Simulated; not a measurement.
# Charge state 0 of V_F in YOF (R-3m), part 3 of 3

Aim: the structure, spin and electronic states of V_F in YOF (R-3m) with charge 0. The model is a cell of 36 host atoms with 1 F taken out.

Plane-wave PAW DFT, PBEsol; relaxation and single points of a defect supercell.

So far, integral of the absolute spin density (μB): step 3 (single point on the relaxed structure) 1.02.

## 4. A variation

Level of this step: plane-wave PAW DFT, PBEsol; relaxation of a defect supercell at fixed charge, one choice changed.

The first relaxation is repeated from another random start, with a change in its input.

q0_M1.try0/input.yaml

```yaml
crystal:
  lattice:
    - [-1.8870926, 3.26854026, 0.0]
    - [-3.7741852, 0.0, 0.0]
    - [-1.8870926, 1.08951342, 6.27299346]
  atoms:
    - { symbol: "Y", position: [0.25873487, 0.25873487, 0.22379538] }
    - { symbol: "Y", position: [0.74126513, 0.74126513, 0.77620462] }
    - { symbol: O, position: [0.378469, 0.378469, 0.86459301] }
    - { symbol: O, position: [0.621531, 0.621531, 0.13540699] }
    - { symbol: F, position: [0.86985517, 0.86985517, 0.3904345] }
    - { symbol: F, position: [0.13014483, 0.13014483, 0.6095655] }
  supercell: [2, 3, 1]
  defects: [{ vacancy: 10 }]
basis:
  ecutwfc: 420
  xc_grid: 2
hamiltonian:
  xc: pbesol
kpoints:
  mp_grid: { grid: [1, 1, 1] }
magnetization:
  spin_polarized: true
  initial_magnetization: 1
  spin_locking: { lock_magnetization: hard }
scf:
  occupations: { method: fixed }
  max_iter: 60
output:
  forces: true
  charged_corrections:
    epsilon: [3.57, 3.57, 3.31]
    static_epsilon: [13.25, 13.25, 12.58]
    defect_position: [0.434739, 0.623159, 0.391566]
relax:
  f_tol: 0.02
  max_steps: 40
  random_displacement: { seed: 4211, amplitude: 0.15 }
```

Started as:

```
dft run input.yaml --threads 2 --pin off --max-ram 3768MiB --backend cpu --events-out ev --progress --plain --runs-dir out
```

Numbers of over 12 decimals in the logs are rounded to 6 here.

What it wrote:

```text
[...]
Crystal: 35 atoms, lattice volume = 464.305 Å³
Basis set: ecut = 420 eV, 9063 PW (Γ), exchange–correlation on 108×160×90 points (8 copies of the dense FFT grid, shifted against one another)
Bands: 176, of which v1, the nominal top of the filled ones, is band 141 counted from 1 (140 counted from 0)
Symmetry: 1 space group operations
k-points: 1
[...]
Starting moments: Σ|m| = 1 μB on 35 of 35 sites
[...]
SCF iter   1: F=—  HF=-61210.822520 eV  |F-HF|=—  |Δ(HF+E_count)|=         —  Δρ=1.31e-1 (↑1.24e-1 ↓1.31e-1)  dr2=4.48e2  dr2_m=3.41e-1  M=1.000 μB ∫|m|=1.071 μB  β_m=0.30  ethr=3.10e-3  ⟨swp⟩=5.0  Hψ=1060  notcnv=0  defer=64
[...]
SCF iter  11: F=-61145.201013 eV  HF=-61145.201014 eV  |F-HF|=3.76e-7  |Δ(HF+E_count)|=   1.82e-5  Δρ=1.30e-5 (↑1.30e-5 ↓1.30e-5)  dr2=2.69e-6  dr2_m=6.33e-9  M=1.000 μB ∫|m|=1.045 μB  ethr=3.52e-9  ⟨swp⟩=4.0  Hψ=898  notcnv=0
SCF 1 converged in 11 iterations: F = -61145.201013 eV  dr2 = 2.69e-6
[...]
relax step   1: F+E_penalty+E_count = -61145.20101344 eV  Δ(F+E_penalty+E_count) = +0.000e0 eV  max|allowed force component| = 2.445e0 eV/Å  Δτ_max = 0.0000 Å  (11 SCF iters, dr2 threshold 1.00e-5 eV, accepted)
[...]
relax step   2: F+E_penalty+E_count = -61148.55711232 eV  Δ(F+E_penalty+E_count) = -3.356e0 eV  max|allowed force component| = 1.118e0 eV/Å  Δτ_max = 0.1948 Å  (7 SCF iters, dr2 threshold 1.00e-4 eV, accepted)
[...]
relax step   5: F+E_penalty+E_count = -61149.31613020 eV  Δ(F+E_penalty+E_count) = -1.943e-2 eV  max|allowed force component| = 2.063e-1 eV/Å  Δτ_max = 0.0326 Å  (8 SCF iters, accepted)
[...]
relax step   8: F+E_penalty+E_count = -61149.32641466 eV  Δ(F+E_penalty+E_count) = -1.574e-3 eV  max|allowed force component| = 5.323e-3 eV/Å  Δτ_max = 0.0086 Å  (6 SCF iters, accepted)
NSCF: frozen V_eff on 1 k-points
[...]
SCF converged after 6 iterations
[...]
Magnetization: 1.0000 μB (141.0000 up, 140.0000 down)
Absolute magnetization: 1.0483 μB (∫|ρ↑−ρ↓|, with the PAW one-centre terms)
[...]
Per-site moments (μB) at R_I (Å): [(0.00111205, 0.923479), (0.00112467, 0.921937), (0.00114866, 0.918865), [... 32 left out ...]
Free energy (F): -61149.326415 eV
[...]
Internal energy: -61149.326415 eV  (E = F + TS)
E sigma→0 (E₀):  -61149.326415 eV
Fermi energy:    11.609428 (↑ 11.609428, ↓ 7.987043) eV
[...]
--- Forces (eV/Å), atoms counted from 1 ---
  atom   1  Y     -0.00092466     0.00362733     0.00272363
  atom   2  Y      0.00154110    -0.00053254    -0.00041330
  atom   3  O      0.00064657     0.00118725    -0.00357683
  atom   4  O      0.00050790    -0.00138620     0.00193301
  atom   5  F     -0.00121280    -0.00079966    -0.00035939
  atom   6  F     -0.00012889     0.00031576     0.00002609
  atom   7  Y      0.00134993     0.00249614     0.00087876
  atom   8  Y      0.00034377    -0.00298858     0.00097985
[...]
atom  32  O     -0.00109967    -0.00014031     0.00264109
  atom  33  O      0.00029006     0.00016753     0.00140038
  atom  34  F      0.00240305    -0.00039033     0.00085919
  atom  35  F     -0.00263181     0.00242750     0.00013206
  max |Σ_I F_I| component: 3.23e-5 eV/Å
--- Band table (eV) ---
[...]
--- Relaxed structure (8 steps of the walk, 6 accepted, 0 SCFs on fresh bases) ---
  F+E_penalty+E_count = -61149.32641466 eV   max|allowed force component| = 5.323e-3 eV/Å
  atoms:
    - { symbol: Y, position: [0.130382, 0.086495, 0.222121] }
    - { symbol: Y, position: [0.369456, 0.251228, 0.774997] }
    - { symbol: O, position: [0.191422, 0.126727, 0.863217] }
    - { symbol: O, position: [0.309055, 0.210300, 0.134331] }
    - { symbol: F, position: [0.436134, 0.292294, 0.387807] }
    - { symbol: F, position: [0.064659, 0.045100, 0.607273] }
    - { symbol: Y, position: [0.129231, 0.420641, 0.224026] }
    - { symbol: Y, position: [0.369222, 0.583902, 0.777366] }
    - { symbol: O, position: [0.187995, 0.461417, 0.866244] }
    - { symbol: O, position: [0.312257, 0.544860, 0.135511] }
    - { symbol: F, position: [0.066023, 0.377791, 0.607978] }
    - { symbol: Y, position: [0.128622, 0.754931, 0.221682] }
    - { symbol: Y, position: [0.370386, 0.916622, 0.774485] }
    - { symbol: O, position: [0.189714, 0.795374, 0.862509] }
    - { symbol: O, position: [0.311437, 0.874187, 0.137162] }
    - { symbol: F, position: [0.436127, 0.959165, 0.389763] }
    - { symbol: F, position: [0.073205, 0.709438, 0.604457] }
    - { symbol: Y, position: [0.629385, 0.087255, 0.221129] }
    - { symbol: Y, position: [0.870847, 0.250406, 0.774610] }
    - { symbol: O, position: [0.689423, 0.129164, 0.860667] }
    - { symbol: O, position: [0.811336, 0.208266, 0.133609] }
    - { symbol: F, position: [0.935659, 0.292049, 0.389177] }
    - { symbol: F, position: [0.564249, 0.045782, 0.607806] }
    - { symbol: Y, position: [0.631249, 0.419441, 0.220824] }
    - { symbol: Y, position: [0.870387, 0.583107, 0.774839] }
    - { symbol: O, position: [0.692334, 0.460130, 0.862452] }
    - { symbol: O, position: [0.806161, 0.543900, 0.137486] }
    - { symbol: F, position: [0.935182, 0.626522, 0.389418] }
    - { symbol: F, position: [0.560336, 0.383800, 0.605373] }
    - { symbol: Y, position: [0.630008, 0.754241, 0.221247] }
    - { symbol: Y, position: [0.870372, 0.917741, 0.773507] }
    - { symbol: O, position: [0.691657, 0.793439, 0.857929] }
    - { symbol: O, position: [0.808384, 0.877019, 0.131491] }
    - { symbol: F, position: [0.934680, 0.958776, 0.388637] }
    - { symbol: F, position: [0.561383, 0.709044, 0.602137] }
```

It took 46 s on 2 threads of Arm Neoverse V2, shared host; peak memory 0.78 GiB.

The change under test: another random start. Keys that steer the run, such as step limits, occupations and the start, can differ too, as the input shows.

Relaxation path:

| step | energy less that of the first step (eV) | largest force component (eV/Å) |
| --- | --- | --- |
| 1 | 0.0000 | 2.4451 |
| 2 | -3.3561 | 1.1183 |
| 3 | -4.0957 | 0.2466 |
| 4 | -3.9342 | 0.6889 |
| 5 | -4.1151 | 0.2063 |
| 6 | -4.1238 | 0.0487 |
| 7 | -4.1230 | 0.0625 |
| 8 | -4.1254 | 0.0053 |

Relaxation steps 4, 7 were tried and not accepted.

The atoms that moved most (Å, from the sites as typed, ahead of the random displacement, the mean shift of all atoms taken out):

| atom | dx | dy | dz | length |
| --- | --- | --- | --- | --- |
| F35 | 0.060 | -0.031 | -0.035 | 0.076 |
| F17 | 0.007 | 0.049 | -0.020 | 0.053 |
| F29 | -0.034 | -0.034 | -0.014 | 0.050 |
| O10 | -0.034 | 0.011 | 0.013 | 0.038 |
| O27 | -0.004 | -0.026 | 0.025 | 0.037 |
| O32 | 0.017 | 0.010 | -0.030 | 0.036 |
| O15 | 0.011 | 0.008 | 0.023 | 0.027 |
| Y8 | -0.016 | -0.007 | 0.019 | 0.026 |

The relaxed structure:

```xyz
35
Lattice="-3.7742 6.5371 0.0000 -11.3226 0.0000 0.0000 -1.8871 1.0895 6.2730" Properties=species:S:1:pos:R:3 pbc="T T T"
Y    -1.8906    1.0943    1.3934
Y    -5.7014    3.2595    4.8615
O    -3.7863    2.1918    5.4150
O    -3.8011    2.1667    0.8427
F    -5.6874    3.2736    2.4327
F    -1.9007    1.0843    3.8094
Y    -5.6732    1.0889    1.4053
Y    -9.4717    3.2606    4.8764
O    -7.5686    2.1727    5.4339
O    -7.6034    2.1889    0.8501
F    -5.6741    1.0940    3.8138
Y    -9.4515    1.0823    1.3906
Y   -13.2379    3.2651    4.8583
O   -11.3493    2.1799    5.4105
O   -11.3323    2.1853    0.8604
F   -13.2417    3.2756    2.4450
F    -9.4496    1.1371    3.7918
Y    -3.7807    4.3553    1.3871
Y    -7.5837    6.5367    4.8591
O    -5.6886    5.4445    5.3990
O    -5.6724    5.4493    0.8381
F    -7.5725    6.5405    2.4413
F    -3.7949    4.3508    3.8128
Y    -7.5483    4.3671    1.3852
Y   -11.3495    6.5340    4.8606
O    -9.4504    5.4655    5.4102
O    -9.4604    5.4197    0.8624
F   -11.3582    6.5376    2.4428
F    -7.6028    4.3225    3.7975
Y   -11.3352    4.3595    1.3879
Y   -15.1358    6.5324    4.8522
O   -13.2132    5.4561    5.3818
O   -13.2292    5.4277    0.8248
F   -15.1168    6.5335    2.4379
F   -11.2832    4.3258    3.7772
```

With the change (another random start) the relaxation ends 0.000 eV below the first, level with it.

## 5. Results

- charge: 0
- total moment: 1.00 μB, locked in the input
- energy gained in the first finished relaxation of this state as set up: 0.84 eV, from the randomly displaced start
- largest displacement from the ideal sites: 0.07 Å
- atoms nearest to the centre: Y 2.41, Y 2.42, Y 2.43, Y 2.45, F 2.50, F 2.52, F 2.53 Å
- highest filled state at the first k-point: spin up, spread over 11 of 35 atoms
- lowest empty state at the first k-point: 1.17 eV above it, spin down, spread over 16 of 35 atoms

At charge 0 the cell relaxes by 0.84 eV from its start (a figure that depends in part on that start) in its first finished relaxation; after the last one (PBEsol) atoms stand up to 0.07 Å from the ideal sites; at the first k-point the highest filled state is spread over 11 of 35 atoms and the lowest empty one lies 1.17 eV above it. place-levels (PBEsol) holds charge 0 at 1 μB, and puts (+1/0) at 4.21 eV and (0/−1) at 4.58 eV above the valence top, with a gap of 4.95 eV. The energy fell by 0.836 eV from the randomly displaced start; against the sites as typed, F35 ends farthest off, by 0.07 Å, once the mean shift is taken out. With the change (another random start) the relaxation ends 0.000 eV below the first, level with it. What this leaves open: the images are only 6.6 Å apart; PBEsol makes the gap too small and tends to spread out bound carriers; force components of up to 0.30 eV/Å remain in a run at the final settings.

[Logs are printed without paths, hosts, clocks, repeated set-up lines and the standing remarks that a program may print on its own settings, such as how far it seeks lower states.]

[Hosts, paths, dates, database ids (printed as entryN), source tags and the programs' standing remarks are cut or masked in the printed files.]

[A defect's name tells the site on which it was built; relaxed atoms can leave that site.]

[For some hosts the program warned that the k-mesh of the response run may be too coarse for force constants and the static dielectric constant; such warnings are not shown here.]
